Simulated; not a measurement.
# V_Zn-H (+1) in a 54-atom cell of ZnS (F-43m)

How does the lattice of ZnS (F-43m) respond to V_Zn-H at charge +1, and which states lie at the filling edge? The model is a cell of 54 host atoms with 1 Zn taken out and 1 H put in.

Method: plane-wave PAW DFT, r2SCAN; relaxation and single points of a defect supercell at fixed charge in a uniform background.

**1. Set-up**

The cell holds 54 atoms: 26 Zn, 27 S and 1 H. Cell: a = 11.435 Å, b = 11.435 Å, c = 11.435 Å, α = 60.0°, β = 60.0°, γ = 60.0°. It derives from ZnS (space group F-43m). Nearest the centre at fractional (0.667, 0.333, 0.667): H54 at 0.83 Å, S22 at 2.33 Å, S40 at 2.33 Å, S24 at 2.33 Å, S28 at 2.33 Å, Zn43 at 3.81 Å, Zn35 at 3.81 Å, Zn11 at 3.81 Å. The cell carries charge +1.

Structure file:

```xyz
54
Lattice="0.0000 8.0855 8.0855 8.0855 0.0000 8.0855 8.0855 8.0855 0.0000" Properties=species:S:1:pos:R:3 pbc="T T T"
Zn    0.0000    0.0000    0.0000
S     4.0427    4.0427    4.0427
Zn    2.6952    2.6952    0.0000
S     6.7379    6.7379    4.0427
Zn    5.3903    5.3903    0.0000
S     9.4331    9.4331    4.0427
Zn    2.6952    0.0000    2.6952
S     6.7379    4.0427    6.7379
Zn    5.3903    2.6952    2.6952
S     9.4331    6.7379    6.7379
Zn    8.0855    5.3903    2.6952
S    12.1282    9.4331    6.7379
Zn    5.3903    0.0000    5.3903
S     9.4331    4.0427    9.4331
Zn    8.0855    2.6952    5.3903
S    12.1282    6.7379    9.4331
Zn   10.7806    5.3903    5.3903
S    14.8234    9.4331    9.4331
Zn    0.0000    2.6952    2.6952
S     4.0427    6.7379    6.7379
Zn    2.6952    5.3903    2.6952
S     6.7379    9.4331    6.7379
Zn    5.3903    8.0855    2.6952
S     9.4331   12.1282    6.7379
Zn    2.6952    2.6952    5.3903
S     6.7379    6.7379    9.4331
Zn    5.3903    5.3903    5.3903
S     9.4331    9.4331    9.4331
Zn    8.0855    8.0855    5.3903
S    12.1282   12.1282    9.4331
Zn    5.3903    2.6952    8.0855
S     9.4331    6.7379   12.1282
Zn    8.0855    5.3903    8.0855
S    12.1282    9.4331   12.1282
Zn   10.7806    8.0855    8.0855
S    14.8234   12.1282   12.1282
Zn    0.0000    5.3903    5.3903
S     4.0427    9.4331    9.4331
Zn    2.6952    8.0855    5.3903
S     6.7379   12.1282    9.4331
Zn    5.3903   10.7806    5.3903
S     9.4331   14.8234    9.4331
Zn    2.6952    5.3903    8.0855
S     6.7379    9.4331   12.1282
Zn    5.3903    8.0855    8.0855
S     9.4331   12.1282   12.1282
S    12.1282   14.8234   12.1282
Zn    5.3903    5.3903   10.7806
S     9.4331    9.4331   14.8234
Zn    8.0855    8.0855   10.7806
S    12.1282   12.1282   14.8234
Zn   10.7806   10.7806   10.7806
S    14.8234   14.8234   14.8234
H     7.6044   10.2996    7.6044
```

Screening for the image-charge correction: ε∞ = 6.09, ε0 = 9.21, computed on the host (DFPT, PBEsol, on the r2SCAN cell), and a cell off the functional's own equilibrium shifts the ionic part.

The cell's shortest repeat is 11.4 Å.

**2. Relaxation, r2SCAN**

Random displacements of about 0.05 Å break the site symmetry at the start, so that the relaxation can reach a distorted minimum if there is one. Forces are taken at one point at (¼, ¼, ¼). The cell holds 1 electron fewer than the neutral one, with a uniform background that keeps it neutral on the whole.

A first try with fixed occupations did not converge (100 cycles in all, 2.4 min). This run has a Fermi–Dirac width of 0.01 eV.

Input file qp1.relax_smeared/input.yaml:

```yaml
crystal:
  lattice:
    - [0.0, 2.69516123, 2.69516123]
    - [2.69516123, 0.0, 2.69516123]
    - [2.69516123, 2.69516123, 0.0]
  atoms:
    - { symbol: Zn, position: [0.0, 0.0, 0.0] }
    - { symbol: S, position: [0.75, 0.75, 0.75] }
  supercell: [3, 3, 3]
  defects:
    - { vacancy: 46 }
    - { interstitial: { symbol: H, position: [0.636917, 0.303584, 0.636917] } }
total_charge: 1
basis:
  ecutwfc: 500
  xc_grid: 2
hamiltonian:
  xc: r2scan
  pseudopotentials: { kind: paw, paw: { folder: soft_1 } }
kpoints:
  mp_grid: { grid: [1, 1, 1], shift: [0.25, 0.25, 0.25] }
scf:
  occupations: { method: fermi_dirac, width: 0.01 }
  max_iter: 100
output:
  forces: true
  charged_corrections:
    epsilon: 6.09
    static_epsilon: 9.21
    defect_position: [0.666667, 0.333333, 0.666667]
relax:
  f_tol: 0.02
  max_steps: 80
  random_displacement: { amplitude: 0.05, seed: 8978 }
checkpoint:
  write: "../qp1.relax_smeared.run"
  compress: false
  write_wavefunctions: true
  write_every: 100000
```

Run with:

```bash
> dft run input.yaml --threads 4 --pin off --max-ram 15073MiB --backend cpu --events-out ev --progress --plain --runs-dir out
```

Numbers of over 12 decimals in the logs are rounded to 6 here.

Log:

```text
[... repeated set-up lines and file paths are left out, and long positions are rounded to six places ...]
Engine: dft, aarch64-unknown-linux-gnu
Pseudopotentials: kind: paw
Pseudopotential: Zn, paw, valence charge 12, recommended cutoff 500 eV (meta_gga), soft_1/Zn.paw
Pseudopotential: S, paw, valence charge 6, recommended cutoff 500 eV (meta_gga), soft_1/S.paw
Pseudopotential: H, paw, valence charge 1, recommended cutoff 500 eV (meta_gga), soft_1/H.paw
Functional definition: r2SCAN
  parameter k0 = 0.174
  parameter k1 = 0.065
  parameter a1 = 4.9479
  exchange = r2scan_x(k0 = k0, k1 = k1, a1 = a1)
  correlation = r2scan_c
Crystal: 54 atoms, lattice volume = 1057.178 Å³
Basis set: ecut = 500 eV, 26813 PW (Γ), exchange–correlation on 180×180×180 points (8 copies of the dense FFT grid, shifted against one another)
Bands: 291, of which v1, the nominal top of the filled ones, is band 237 counted from 1 (236 counted from 0)
Symmetry: 1 space group operations
k-points: 1
Non-local potential: Zn, projectors of the file, l = 0: 2, l = 1: 2, l = 2: 3, l = 3: 1
Non-local potential: S, projectors of the file, l = 0: 2, l = 1: 2, l = 2: 1
Non-local potential: H, projectors of the file, l = 0: 2, l = 1: 1
PAW form: soft (Blöchl's): semilocal exchange-correlation on the pseudo side does not see the compensation charge
PAW frozen core: Zn, regenerated for the run's functional (the file was generated under x = pbe(κ = 0.804, μ = 0.219515), c = pbe(β = 0.066725))
PAW frozen core: S, regenerated for the run's functional (the file was generated under x = pbe(κ = 0.804, μ = 0.219515), c = pbe(β = 0.066725))
PAW one-centre angular grid: Zn, 590 points (default); XC on 160 Gauss nodes
PAW one-centre angular grid: S, 302 points (default); XC on 160 Gauss nodes
PAW one-centre angular grid: H, 302 points (default); XC on 160 Gauss nodes
Initial density: superposition of atomic densities (chi_scale 0.1, normalization cell, long waves kept (reshape's long-wave potential 0.17 eV rms))
Initial wavefunctions: pseudopotential atomic-orbital guess
Functional: x = r2scan, c = r2scan; τ floored in thin density (d = 2e-4 eV/Å³)
SCF iter   1: F=—  HF=-110995.872724 eV  |F-HF|=—  |Δ(HF+E_count)|=         —  Δρ=6.19e-2  dr2=2.43e1  dr2_τ=3.99e-1  ethr=3.10e-3  ⟨swp⟩=6.0  Hψ=1304  notcnv=0  defer=38
preconditioner: auto → Resta (q_TF=auto, 2.387 Å⁻¹)  ε∞=5.4  [insulator: Δε(μ)=0.033 eV  Ē_g=11.882 eV  σ=0.010 eV  W_gap=0.67  n_scr=258 (ndim 8)  ℏωp=24.9 eV  f_vac=0.001  D(μ)=54.85/eV (n_scr^D=530)  ε∞_Penn≈5.4]
SCF iter   2: F=—  HF=-110992.377080 eV  |F-HF|=—  |Δ(HF+E_count)|=    3.50e0  Δρ=1.95e-2  dr2=4.35e0  dr2_τ=1.06e-1  ethr=3.10e-3  ⟨swp⟩=2.0  Hψ=550  notcnv=0  defer=49
SCF iter   3: F=—  HF=-110992.189107 eV  |F-HF|=—  |Δ(HF+E_count)|=   1.88e-1  Δρ=1.47e-2  dr2=2.23e0  dr2_τ=4.92e-2  ethr=9.17e-4  ⟨swp⟩=2.0  Hψ=551  notcnv=0  defer=49
SCF iter   4: F=—  HF=-110992.221319 eV  |F-HF|=—  |Δ(HF+E_count)|=   3.22e-2  Δρ=7.14e-3  dr2=9.38e-1  dr2_τ=3.08e-2  ethr=4.71e-4  ⟨swp⟩=3.0  Hψ=461  notcnv=0  defer=49
SCF iter   5: F=—  HF=-110992.203425 eV  |F-HF|=—  |Δ(HF+E_count)|=   1.79e-2  Δρ=4.45e-3  dr2=2.24e-1  dr2_τ=2.80e-3  ethr=1.98e-4  ⟨swp⟩=2.0  Hψ=339  notcnv=0  defer=49
SCF iter   6: F=—  HF=-110992.215856 eV  |F-HF|=—  |Δ(HF+E_count)|=   1.24e-2  Δρ=3.02e-3  dr2=2.19e-1  dr2_τ=3.97e-3  ethr=4.73e-5  ⟨swp⟩=4.0  Hψ=464  notcnv=0  defer=49
SCF iter   7: F=—  HF=-110992.208488 eV  |F-HF|=—  |Δ(HF+E_count)|=   7.37e-3  Δρ=2.19e-3  dr2=1.02e-1  dr2_τ=1.14e-3  ethr=4.62e-5  ⟨swp⟩=1.0  Hψ=242  notcnv=0  defer=49
SCF iter   8: F=—  HF=-110992.202666 eV  |F-HF|=—  |Δ(HF+E_count)|=   5.82e-3  Δρ=1.10e-3  dr2=2.16e-2  dr2_τ=1.78e-4  ethr=2.15e-5  ⟨swp⟩=1.0  Hψ=242  notcnv=0  defer=49
SCF iter   9: F=—  HF=-110992.202012 eV  |F-HF|=—  |Δ(HF+E_count)|=   6.54e-4  Δρ=3.35e-4  dr2=1.98e-3  dr2_τ=3.05e-5  ethr=4.56e-6  ⟨swp⟩=2.0  Hψ=460  notcnv=0  defer=49
SCF iter  10: F=—  HF=-110992.202866 eV  |F-HF|=—  |Δ(HF+E_count)|=   8.54e-4  Δρ=2.21e-4  dr2=6.26e-4  dr2_τ=9.96e-6  ethr=4.19e-7  ⟨swp⟩=2.0  Hψ=443  notcnv=0  defer=49
SCF iter  11: F=—  HF=-110992.202823 eV  |F-HF|=—  |Δ(HF+E_count)|=   4.34e-5  Δρ=1.13e-4  dr2=1.91e-4  dr2_τ=9.27e-7  ethr=1.32e-7  ⟨swp⟩=2.0  Hψ=338  notcnv=0  defer=49
SCF iter  12: F=-110992.202808 eV  HF=-110992.202812 eV  |F-HF|=3.77e-6  |Δ(HF+E_count)|=   1.11e-5  Δρ=2.78e-5  dr2=8.22e-6  dr2_τ=1.15e-7  ethr=2.11e-9  ⟨swp⟩=3.0  Hψ=1223  notcnv=0
SCF 1 converged in 12 iterations: F = -110992.202808 eV  dr2 = 8.22e-6
  greatest PAW one-centre occupation: 0.983 electrons in one spin orbital (limit 2), on the Zn atom at site 24 (counted from 0), in its partial waves of l = 2
relax step   1: F+E_penalty+E_count = -110992.20280779 eV  Δ(F+E_penalty+E_count) = +0.000e0 eV  max|allowed force component| = 1.773e0 eV/Å  Δτ_max = 0.0000 Å  (12 SCF iters, dr2 threshold 1.00e-5 eV, accepted)
[... the SCF cycles and remarks between the steps are left out from here to the last step ...]
relax step   2: F+E_penalty+E_count = -110992.90363010 eV  Δ(F+E_penalty+E_count) = -7.008e-1 eV  max|allowed force component| = 8.773e-1 eV/Å  Δτ_max = 0.1944 Å  (13 SCF iters, dr2 threshold 1.00e-4 eV, accepted)
relax step   3: F+E_penalty+E_count = -110993.10123738 eV  Δ(F+E_penalty+E_count) = -1.976e-1 eV  max|allowed force component| = 7.590e-1 eV/Å  Δτ_max = 0.1891 Å  (14 SCF iters, dr2 threshold 4.81e-5 eV, accepted)
relax step   4: F+E_penalty+E_count = -110993.14287323 eV  Δ(F+E_penalty+E_count) = -4.164e-2 eV  max|allowed force component| = 5.926e-2 eV/Å  Δτ_max = 0.0570 Å  (8 SCF iters, dr2 threshold 1.00e-4 eV, accepted)
relax step   5: F+E_penalty+E_count = -110993.14291610 eV  Δ(F+E_penalty+E_count) = -4.287e-5 eV  max|allowed force component| = 5.922e-2 eV/Å  Δτ_max = 0.0000 Å  (12 SCF iters, accepted)
relax step   6: F+E_penalty+E_count = -110993.14272713 eV  Δ(F+E_penalty+E_count) = +1.890e-4 eV  max|allowed force component| = 2.745e-2 eV/Å  Δτ_max = 0.0102 Å  (14 SCF iters, rejected (line search))
SCF iter   1: F=—  HF=-110993.141035 eV  |F-HF|=—  |Δ(HF+E_count)|=         —  Δρ=3.83e-4  dr2=9.30e-4  dr2_τ=2.38e-3  ethr=1.92e-6  ⟨swp⟩=6.0  Hψ=904  notcnv=0  defer=44
SCF iter   2: F=—  HF=-110993.143218 eV  |F-HF|=—  |Δ(HF+E_count)|=   2.18e-3  Δρ=1.71e-4  dr2=4.14e-4  dr2_τ=1.12e-5  ethr=1.96e-7  ⟨swp⟩=3.0  Hψ=583  notcnv=0  defer=44
SCF iter   3: F=—  HF=-110993.143110 eV  |F-HF|=—  |Δ(HF+E_count)|=   1.08e-4  Δρ=6.18e-5  dr2=6.12e-5  dr2_τ=6.01e-7  ethr=8.73e-8  ⟨swp⟩=2.0  Hψ=458  notcnv=0  defer=44
SCF iter   4: F=—  HF=-110993.143749 eV  |F-HF|=—  |Δ(HF+E_count)|=   6.39e-4  Δρ=3.00e-5  dr2=1.73e-5  dr2_τ=1.53e-7  ethr=1.29e-8  ⟨swp⟩=3.0  Hψ=485  notcnv=0  defer=44
SCF iter   5: F=—  HF=-110993.143748 eV  |F-HF|=—  |Δ(HF+E_count)|=   1.11e-6  Δρ=2.09e-5  dr2=1.52e-5  dr2_τ=3.64e-8  ethr=3.64e-9  ⟨swp⟩=2.0  Hψ=485  notcnv=0  defer=44
SCF iter   6: F=—  HF=-110993.143748 eV  |F-HF|=—  |Δ(HF+E_count)|=   5.01e-7  Δρ=2.28e-5  dr2=1.46e-5  dr2_τ=3.94e-8  ethr=3.22e-9  ⟨swp⟩=1.0  Hψ=247  notcnv=0  defer=44
SCF iter   7: F=—  HF=-110993.143746 eV  |F-HF|=—  |Δ(HF+E_count)|=   1.49e-6  Δρ=1.31e-5  dr2=5.51e-6  dr2_τ=1.45e-8  ethr=3.09e-9  ⟨swp⟩=2.0  Hψ=405  notcnv=0  defer=44
SCF iter   8: F=—  HF=-110993.143745 eV  |F-HF|=—  |Δ(HF+E_count)|=   7.04e-7  Δρ=7.06e-6  dr2=1.46e-6  dr2_τ=6.43e-9  ethr=1.16e-9  ⟨swp⟩=2.0  Hψ=485  notcnv=0  defer=44
SCF iter   9: F=—  HF=-110993.143745 eV  |F-HF|=—  |Δ(HF+E_count)|=   4.15e-8  Δρ=4.87e-6  dr2=7.63e-7  dr2_τ=1.77e-9  ethr=3.08e-10  ⟨swp⟩=1.0  Hψ=247  notcnv=0  defer=44
SCF iter  10: F=—  HF=-110993.143745 eV  |F-HF|=—  |Δ(HF+E_count)|=   2.34e-8  Δρ=3.91e-6  dr2=4.66e-7  dr2_τ=1.28e-9  ethr=1.61e-10  ⟨swp⟩=2.0  Hψ=378  notcnv=0  defer=44
SCF iter  11: F=—  HF=-110993.143745 eV  |F-HF|=—  |Δ(HF+E_count)|=   3.25e-8  Δρ=3.03e-6  dr2=2.76e-7  dr2_τ=8.06e-10  ethr=9.84e-11  ⟨swp⟩=1.0  Hψ=247  notcnv=0  defer=44
SCF iter  12: F=—  HF=-110993.143745 eV  |F-HF|=—  |Δ(HF+E_count)|=   2.51e-8  Δρ=2.17e-6  dr2=1.34e-7  dr2_τ=4.08e-10  ethr=5.82e-11  ⟨swp⟩=2.0  Hψ=327  notcnv=0  defer=44
SCF iter  13: F=-110993.143745 eV  HF=-110993.143745 eV  |F-HF|=5.61e-8  |Δ(HF+E_count)|=   7.33e-9  Δρ=1.57e-6  dr2=6.34e-8  dr2_τ=1.83e-10  ethr=2.11e-11  ⟨swp⟩=4.0  Hψ=975  notcnv=0
SCF 7 converged in 13 iterations: F = -110993.143745 eV  dr2 = 6.34e-8
relax step   7: F+E_penalty+E_count = -110993.14374521 eV  Δ(F+E_penalty+E_count) = -8.291e-4 eV  max|allowed force component| = 6.324e-3 eV/Å  Δτ_max = 0.0050 Å  (13 SCF iters, accepted)
NSCF: frozen V_eff on 1 k-points
the band table was solved once a step of the walk had ended and its energy, with any forces and stress, was formed, with the checks that follow a solve (1189 applications of the Hamiltonian). They found nothing against the state; [...]
iter 1 solved again at ethr=1.34e-11 eV; its pass at ethr=3.10e-3 eV (dr2=6.37e-8 eV) is discarded
SCF iter   1: F=—  HF=-110993.143745 eV  |F-HF|=—  |Δ(HF+E_count)|=         —  Δρ=1.57e-6  dr2=6.34e-8  dr2_τ=1.84e-10  ethr=1.34e-11  ⟨swp⟩=1.0  Hψ=809  notcnv=0
SCF iter   2: F=-110993.143745 eV  HF=-110993.143745 eV  |F-HF|=4.98e-8  |Δ(HF+E_count)|=   1.91e-9  Δρ=1.34e-6  dr2=5.58e-8  dr2_τ=1.28e-10  ethr=1.34e-11  ⟨swp⟩=4.0  Hψ=911  notcnv=0
SCF 8 converged in 2 iterations: F = -110993.143745 eV  dr2 = 5.58e-8
NSCF: frozen V_eff on 1 k-points
the band table was solved once a step of the walk had ended and its energy, with any forces and stress, was formed, with the checks that follow a solve (892 applications of the Hamiltonian). They found nothing against the state; [...]
SCF converged after 2 iterations
Free energy (F): -110993.143745 eV
Harris-Foulkes:  -110993.143745 eV  (|F-HF|=4.98e-8)
Internal energy: -110993.116020 eV  (E = F + TS)
E sigma→0 (E₀):  -110993.129883 eV
Entropy (-TS):   -0.027725 eV (-0.513 meV/atom)
Fermi energy:    5.402011 eV
--- Per-component energies (eV) ---
  E_band       = -149.805505
  E_kinetic    = 6653.798019
  E_local      = -60123.147806  (includes V_loc(G=0)·N_el)
  E_nonlocal   = 22404.576644
  E_hartree    = 23039.285485
  E_xc         = -4083.417972
  E_vxc        = -3737.406617  (∫ρ·V_xc dr)
  E_paw        = -66478.838491  (= ΣΔE_a)
  E_vpaw       = -11608.037700  (= ΣTr[D̂ρ^β])
  E_aug_tail   = 0.001734  (compensation charges beyond the density's cutoff)
  E_vtau       = 181.842183  (kinetic-family band-sum trace: ∫τ·v_τ [+ j·A + Jᵃ·Aᵃ] dr)
  E_ewald      = -32397.661893
  E_core_change = -7.711740  (= ΣΔE_core)
  E_smearing   = -0.027725  (= −TS)
  E_closure    = 0.000000  (closes the sum)
  E_deformation_potential = 11.722545  (in the stress; not in F)
  Σ components = -110993.143745   (vs F -110993.143745, Δ=0.00e0)
--- Forces (eV/Å), atoms counted from 1 ---
  atom   1  Zn    -0.00047214     0.00066384    -0.00002516
  atom   2  S     -0.00053424    -0.00050584    -0.00094759
  [... 8 atoms left out ...]
  atom  11  Zn    -0.00107099     0.00146449     0.00014698
  [... 10 atoms left out ...]
  atom  22  S      0.00528247     0.00635718     0.00501555
  [... 1 atom left out ...]
  atom  24  S     -0.00006240     0.00091037    -0.00090204
  atom  25  Zn    -0.00029000     0.00013477     0.00034526
  [... 2 atoms left out ...]
  atom  28  S     -0.00135676     0.00267220    -0.00173410
  [... 6 atoms left out ...]
  atom  35  Zn    -0.00152542     0.00152714     0.00382719
  [... 4 atoms left out ...]
  atom  40  S      0.00045579     0.00043390    -0.00018859
  [... 2 atoms left out ...]
  atom  43  Zn     0.00123403     0.00030134    -0.00009598
  [... 8 atoms left out ...]
  atom  52  Zn    -0.00021808    -0.00142393     0.00032933
  [... 1 atom left out ...]
  atom  54  H     -0.00150119    -0.00303597    -0.00268478
  max |Σ_I F_I| component: 1.78e-3 eV/Å
--- Charged-cell corrections in eV (Makov–Payne, q = +1.000 e, ε = 9.210) ---
  F (periodic)     = -110993.143745  (uncorrected; the corrections below are reported, never added to it)
  E_corr1          = +0.221642  (monopole, q²α_M/2εL)
  F Makov-Payne    = -110992.922103  (F + E_corr1; no measured alignment; for a localised charge, not one spread in a band: unchecked)
  no potential alignment in this run, which stands beside a crystal: run the host's input off dft write-host-input, and read the two finished runs by dft place-levels (neither reads a slab, a wire or a sheet, whose cell leaves a vacuum)
--- Band table (eV) ---
  k-point 0: bands = ["-8.6102", "-8.1860", "-7.8601", "-7.6949", [... 283 left out ...] "12.5222", "12.5225", "12.7419", "12.7420"]
--- Relaxed structure (7 steps of the walk, 6 accepted, 0 SCFs on fresh bases) ---
  F+E_penalty+E_count = -110993.14374521 eV   max|allowed force component| = 6.324e-3 eV/Å
  atoms:
    - { symbol: Zn, position: [-0.000417, 0.001181, -0.000234] }
    - { symbol: S, position: [0.250716, 0.250653, 0.250847] }
    [... 8 atoms left out ...]
    - { symbol: Zn, position: [-0.003558, 0.331758, 0.665113] }
    [... 10 atoms left out ...]
    - { symbol: S, position: [0.578455, 0.245116, 0.578513] }
    [... 1 atom left out ...]
    - { symbol: S, position: [0.583810, 0.250762, 0.914581] }
    - { symbol: Zn, position: [0.338364, 0.332827, -0.001025] }
    [... 2 atoms left out ...]
    - { symbol: S, position: [0.583619, 0.581600, 0.583997] }
    [... 6 atoms left out ...]
    - { symbol: Zn, position: [0.338138, 0.665598, 0.666337] }
    [... 4 atoms left out ...]
    - { symbol: S, position: [0.914532, 0.250638, 0.583978] }
    [... 2 atoms left out ...]
    - { symbol: Zn, position: [0.664958, 0.331756, -0.003401] }
    [... 8 atoms left out ...]
    - { symbol: Zn, position: [0.664884, 0.663257, 0.665236] }
    [... 1 atom left out ...]
    - { symbol: H, position: [0.627009, 0.293281, 0.626785] }
```

The job ended after 4.5 min (4 threads of Arm Neoverse V2, shared host; peak memory 2.8 GiB; 18 min of CPU time).

The steps of the relaxation:

```csv
step,energy less that of the first step (eV),largest force component (eV/Å)
1,0.0000,1.7731
2,-0.7008,0.8773
3,-0.8984,0.7590
4,-0.9401,0.0593
5,-0.9401,0.0592
6,-0.9399,0.0274
7,-0.9409,0.0063
```

Relaxation step 6 was tried and not accepted.

The atoms that moved most (Å, from the sites as typed, ahead of the random displacement):

```csv
atom,dx,dy,dz,length
H54,-0.166,-0.162,-0.163,0.284
S22,-0.080,-0.079,-0.079,0.137
Zn41,-0.048,0.077,-0.047,0.102
Zn45,-0.048,-0.046,0.078,0.102
Zn29,0.079,-0.045,-0.045,0.101
Zn43,-0.041,-0.042,-0.026,0.064
Zn11,-0.026,-0.042,-0.041,0.064
Zn52,-0.040,-0.026,-0.042,0.064
```

The largest force component ends at 0.0063 eV/Å, within the tolerance of 0.02 eV/Å. The energy fell by 0.94 eV, counted from the randomly displaced start.

The atoms nearest to the centre after the run:

```csv
atom,distance (Å)
H54,1.117
S40,2.314
S24,2.315
S28,2.318
S22,2.470
Zn11,3.753
Zn43,3.754
Zn52,3.754
Zn37,3.774
Zn50,3.774
Zn5,3.775
Zn9,3.775
Zn25,3.777
Zn35,3.778
```

Neighbours of the added atoms: H54: S22 1.35, S40 2.88, S24 2.89 Å.

(Part 1 of 2 ends here.)

[Logs are printed without paths, hosts, clocks, repeated set-up lines and the standing remarks that a program may print on its own settings, such as how far it seeks lower states.]

[Hosts, paths, dates, database ids (printed as entryN), source tags and the programs' standing remarks are cut or masked in the printed files.]

[A defect's name tells the site on which it was built; relaxed atoms can leave that site.]

[For some hosts the program warned that the k-mesh of the response run may be too coarse for force constants and the static dielectric constant; such warnings are not shown here.]
